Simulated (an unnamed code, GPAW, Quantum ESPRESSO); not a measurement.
# Bands by layer and vacuum level of bilayer T-TaS2, part 3 of 9

Aim: the bands that angle-resolved photoemission would see on bilayer T-TaS2, and the vacuum level. The plain 1×1 cell leaves out the charge-density wave that the real sheet forms. Spin–orbit coupling is left out of the bands unless a step names it.

unnamed code, Quantum ESPRESSO 7.5 and GPAW 26.7.0; DFT, PBEsol, plane-wave PAW, default files, scalar-relativistic (the session's first sound run).

So far, work function, upper face (eV): step 3 (relaxation) 5.12.

## Step 4: Bands by layer (continued)

Maxima picked by a test of local sharpness, so broad peaks and shoulders can be missing; peaks within 0.45 eV of a curve's cut are left out. Valence peaks, by row:

```
photon energy (eV)  binding energy (eV)  height (% of the maximum within 13 eV)  main shell  its share (%)
              21.2                 5.25                                   58.92       Ta 5d          62.22
              21.2                 4.65                                    58.6       Ta 5d          66.31
              21.2                  3.8                                     100       Ta 5d          71.03
              21.2                 2.55                                   45.91        S 3p           54.4
              21.2                  0.3                                   36.49       Ta 5d          88.69
              40.8                 13.1                                    59.5       Ta 5d          53.42
              40.8                 5.25                                   56.07       Ta 5d          75.59
              40.8                  4.6                                   57.25       Ta 5d          78.99
              40.8                  3.8                                     100       Ta 5d           82.1
              40.8                 2.55                                   39.17       Ta 5d          61.31
              40.8                  0.3                                   39.92       Ta 5d           93.7
              1254                13.05                                   104.3        S 3s          81.23
              1254                 5.25                                    46.3       Ta 5d          53.33
              1254                 4.65                                    45.2       Ta 5d          57.91
              1254                  3.8                                   75.37       Ta 5d          63.46
              1254                  2.6                                    36.9        S 3p          54.93
              1254                  0.3                                    25.7       Ta 5d          84.77
              1487                13.05                                   104.3        S 3s          80.44
              1487                 5.25                                   44.94       Ta 5d          57.55
              1487                 4.65                                   44.19       Ta 5d          62.04
              1487                  3.8                                    74.3       Ta 5d          67.43
              1487                  2.6                                   34.67        S 3p           50.1
              1487                  0.3                                   26.28       Ta 5d          86.87
              8048                13.05                                   104.4        S 3s          81.74
              8048                  5.3                                   31.13       Ta 5d          71.07
              8048                  4.6                                   30.83       Ta 5d           76.8
              8048                  3.8                                   52.47       Ta 5d          81.93
              8048                  2.6                                   19.76       Ta 5d          63.41
              8048                  0.3                                   21.12       Ta 5d          92.76
```

From the Fermi level. Table of planar mean, electrostatic potential by z:

```
z (Å)  planar mean, electrostatic potential (eV)
    0                                       5.15
    1                                       5.15
    2                                       5.15
    3                                       5.15
    4                                       5.15
    5                                       5.14
    6                                       4.93
    7                                     -0.397
    8                                      -7.70
    9                                      -15.4
   10                                      -7.65
   11                                      -6.22
   12                                       3.71
   13                                      -4.78
   14                                      -7.40
   15                                      -16.6
   16                                      -7.44
   17                                      -2.82
   18                                       4.80
   19                                       5.14
   20                                       5.15
   21                                       5.15
   22                                       5.15
   23                                       5.15
```

The intensity has structure finer than the step of the table below, so its rows give means over 1 eV, whole bins alone (the curve runs from -16.8 to 1.43 eV). Peaks (eV: height): S K-beta -3.8: 100.0; S K-beta, E along x -3.8: 101; S K-beta, E along y -3.8: 101; S K-beta, E along z -2.8: 106; S L2,3 -13.1: 99.7.

Shapes are the site's partial DOS without matrix elements, which overweights lines from ligand s bands. Intensity against emission energy less the core level's binding energy, zero at the Fermi level; means over each step; values in % of the unpolarised maximum:

```
emission energy less the core level's binding energy (eV)  S K-beta  S K-beta, E along x  S K-beta, E along y  S K-beta, E along z  S L2,3  Ta L-beta5
                                                      -16     0.422                0.398                0.398                0.471   0.305        12.6
                                                      -15     0.839                0.729                0.729                 1.06    5.70        17.1
                                                      -14      1.95                 1.73                 1.73                 2.40    31.6        22.4
                                                      -13      2.64                 2.18                 2.18                 3.55    85.1        25.7
                                                      -12      1.40                 1.20                 1.20                 1.80    16.0        25.7
                                                      -11      1.14                 1.12                 1.12                 1.19   0.389        25.1
                                                      -10      1.52                 1.52                 1.52                 1.51   0.141        27.0
                                                       -9      2.40                 2.44                 2.44                 2.31  0.0828        32.7
                                                       -8      5.23                 5.49                 5.49                 4.72  0.0758        43.3
                                                       -7      20.5                 21.9                 21.9                 17.8   0.710        59.2
                                                       -6      54.2                 55.5                 55.5                 51.7    2.84        77.7
                                                       -5      81.8                 83.1                 83.1                 79.2    3.56        93.3
                                                       -4      95.9                 96.2                 96.2                 95.3    4.44        99.4
                                                       -3      92.0                 87.0                 87.0                  102    3.70        93.8
                                                       -2      70.1                 66.5                 66.5                 77.2    1.52        81.8
                                                       -1      29.6                 28.6                 28.6                 31.4   0.577        68.8
                                                        0      12.8                 11.7                 11.7                 14.7   0.341        55.0
```

Window up to 3.4 eV. Shell moments, by row:

```
element  shell  occupied states an atom  centre of occupied part (eV)  rms width of occupied part (eV)  centre up to the window's top (eV)  rms width up to the window's top (eV)
      S     3s                     1.75                        -12.17                            2.954                                 -12                                  3.322
      S     3p                    4.352                         -3.86                            1.804                              -3.167                                    2.5
     Ta     6s                   0.6139                          -9.8                            4.468                              -7.963                                  6.024
     Ta    6p*                    0.307                        -4.571                            3.473                              -1.757                                  4.303
     Ta     5d                    3.865                         -4.63                            3.489                              -1.397                                  4.151
```

Recipe: projected DOS times atomic cross section and asymmetry factor (unpolarised light, 54.7° from the beam), occupied states only, Fermi edge at 20 K, a Lorentzian width of 0.2 eV growing by 0 eV per eV of binding energy, and a resolution of 0.3 eV. Each atom is damped by exp[−depth/(λ cos θ)], θ = 0° from the normal, λ from the universal curve. The files freeze Ta 4f, so the spectra stop above those lines. Curves are cut 10 eV under the photon energy, above any shell that the free atom's threshold puts out of reach, or at the lower edge of the window: 11.2 eV at 21.2 eV, 16.8 eV at 40.8 eV, 16.8 eV at 1253.6 eV, 16.8 eV at 1486.7 eV and 16.8 eV at 8047.8 eV. A star in tables and legends marks shells that hold the states left over by the projection (1.2 % of the filled ones), a stand-in for orbitals that the files don't project on. Matrix elements of the solid and inelastic losses aren't modelled, nor non-dipole terms, which matter above 3 keV.

Share of each shell in the spectrum's area (%), by photon energy:

```
shell  21.2 eV  40.8 eV  1253.6 eV  1486.7 eV  8047.8 eV
 S 3s      0.0     10.4       32.3       32.6       40.8
 S 3p     34.5     16.8       24.1       21.0        5.7
Ta 6s      0.0      0.1        1.2        1.3        5.3
Ta 5d     65.3     72.5       42.1       44.9       47.4
```

Cross sections used, in Mb an electron:

```
shell  21.2 eV  40.8 eV  1253.6 eV  1486.7 eV  8047.8 eV
 S 3s        -     0.21     0.0014     9.8e-4     1.5e-5
 S 3p      1.1     0.14     4.3e-4     2.5e-4     8.4e-7
Ta 6s    0.025    0.013     3.0e-4     2.3e-4     1.1e-5
Ta 5d      5.2      1.4     0.0017     0.0012     1.6e-5
```

Regions along c: top from 14.2 to 20.5 Å, middle from 10.0 to 14.2 Å.

States with weight above 0.08 nearest the zero at K of the zone, within the window kept, -7.0 to 3.7 eV (levels that the program groups as degenerate share a row):

```
E (eV)  weight, total  weight, top  weight, middle
 -5.31           2.00         0.99            0.03
 -5.21           1.00         0.15            0.70
 -4.05           2.00         0.56            0.88
 -3.59           1.00         0.49            0.03
 -3.57           1.00         0.48            0.03
 -3.06           2.00         0.45            1.11
  1.38           1.00         0.35            0.29
  1.50           2.00         0.85            0.30
  1.72           2.00         0.83            0.34
  1.91           1.00         0.40            0.21
```

States with weight above 0.08 nearest the zero at Γ of the zone, within the window kept, -7.0 to 3.7 eV (levels that the program groups as degenerate share a row):

```
E (eV)  weight, total  weight, top  weight, middle
 -3.83           2.00         0.72            0.57
 -3.79           2.00         0.74            0.53
 -3.22           1.00         0.32            0.36
 -1.87           1.00         0.34            0.33
 -0.68           2.00         0.53            0.94
 -0.55           2.00         0.56            0.89
  0.15           2.00         0.85            0.30
  0.18           2.00         0.83            0.34
  0.25           1.00         0.36            0.27
  0.82           1.00         0.28            0.44
```

States with weight above 0.08 nearest the zero at M of the zone, within the window kept, -7.0 to 3.7 eV (levels that the program groups as degenerate share a row):

```
E (eV)  weight, total  weight, top  weight, middle
 -2.85           1.00         0.27            0.46
 -2.71           1.00         0.34            0.31
 -1.99           1.00         0.30            0.40
 -1.75           1.00         0.28            0.44
 -1.34           1.00         0.38            0.25
 -0.97           1.00         0.34            0.32
  2.69           1.00         0.48            0.04
  2.69           1.00         0.48            0.04
  3.25           1.00         0.43            0.14
  3.30           1.00         0.45            0.10
```

The largest force component on a free atom is 0.146 eV/Å. The relaxation held a dispersion term that this run leaves out, so the two needn't agree; the term doesn't enter the levels. The work function differs by 0.03 eV from that of the relaxation's coarser mesh, a measure of the mesh error. At the Fermi level the DOS is 2.67 states/eV a cell, and on the broadened curves Ta 5d holds 66 % of the total there.

Run time: 3.7 s on 8 threads of AMD EPYC 7B13 (Zen 3), shared host (unnamed code, SCF, states at listed k-points, fields at the nuclei and DOS, PBEsol, TaS2, 6 atoms, k-mesh 12×12×1, cutoff 420 eV).

(Continued in part 4 of 9.)

[Logs are printed without paths, hosts, clocks, repeated set-up lines and the standing remarks that a program may print on its own settings, such as how far it seeks lower states.]

[Hosts, paths, dates, database ids (printed as entryN), source tags and the programs' standing remarks are cut or masked in the printed files.]

[Maps of the electrostatic potential energy from the unnamed code leave out the sawtooth potential of an applied field or a dipole correction, so their vacuum need not be flat; work functions include it.]
